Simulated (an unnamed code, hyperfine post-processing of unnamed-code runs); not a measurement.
# LiVPO5: working out a paramagnetic 7Li shift

A spin-polarised calculation (DFT, r2SCAN, plane-wave PAW, default files (PAW set soft_2), collinear spin, scalar-relativistic; the unnamed code) with all V moments parallel (S = 0.5 each) puts a spin density ρ↑ − ρ↓ of 0.007323 e/Å³, counted along the moments, at one Li nucleus (4 V through links of 93 to 94° (4) and 114 to 116° (2)). Take g = 2, spin-only moments and Θ = 0 K (a pure Curie law); γ/2π of 7Li is 16.5483 MHz/T.

**Task.** Find the contact field, the hyperfine constant and the contact shift at 320 K and 360 K, supposing that the crystal is a paramagnet with these local moments at both.

1. A spin density ρ_s carries a moment density μB ρ_s, and the contact field is B_c = (2μ₀/3) μB ρ_s. For 1 e/Å³ that is 7.769 T, so B_c = 0.05689 T.

2. With H = A S·I summed over the ions, A = γB_c/(2πS) = 16.5483 × 0.05689 / 0.5 = 1.88 MHz.

3. In a field B0 the paramagnet reaches only a fraction of saturation, M/M_sat = g μB (S + 1) B0 / [3 k_B (T − Θ)]. At 320 K this is 2.0991e-03 per tesla, or 0.987 % at 4.7 T.

4. The shift is that fraction of B_c over B0, so B0 drops out: δ = 0.05689 × 2.0991e-03 × 10⁶ = 119 ppm at 320 K.

5. At 360 K it scales by (320 − Θ)/(360 − Θ) = 0.889, to 106 ppm.

6. The sign says that the spin at the nucleus is parallel to the V moments, as where half-filled orbitals delocalise onto the site. Over this level and the 2 others of the session's ladder with the same moment and an open gap (any hybrids aside), the field runs from 0.0485 to 0.0613 T. The flip reverses only 4 of the 6 nearest couplings; if all are alike and farther ones are small, Θ would be near 19 K, and at 320 K every shift would be 1.06 times the value at Θ = 0. Orbital and pseudocontact parts are not included.

Cost of the run (unnamed code, SCF and fields at the nuclei, r2SCAN, spin-polarised, LiVPO5, 16 atoms, k-mesh 5×4×4, cutoff 500 eV): 52 s of wall time on 4 threads of Arm Neoverse V2, shared host.

[Hosts, paths, dates, database ids (printed as entryN), source tags and the programs' standing remarks are cut or masked in the printed files.]
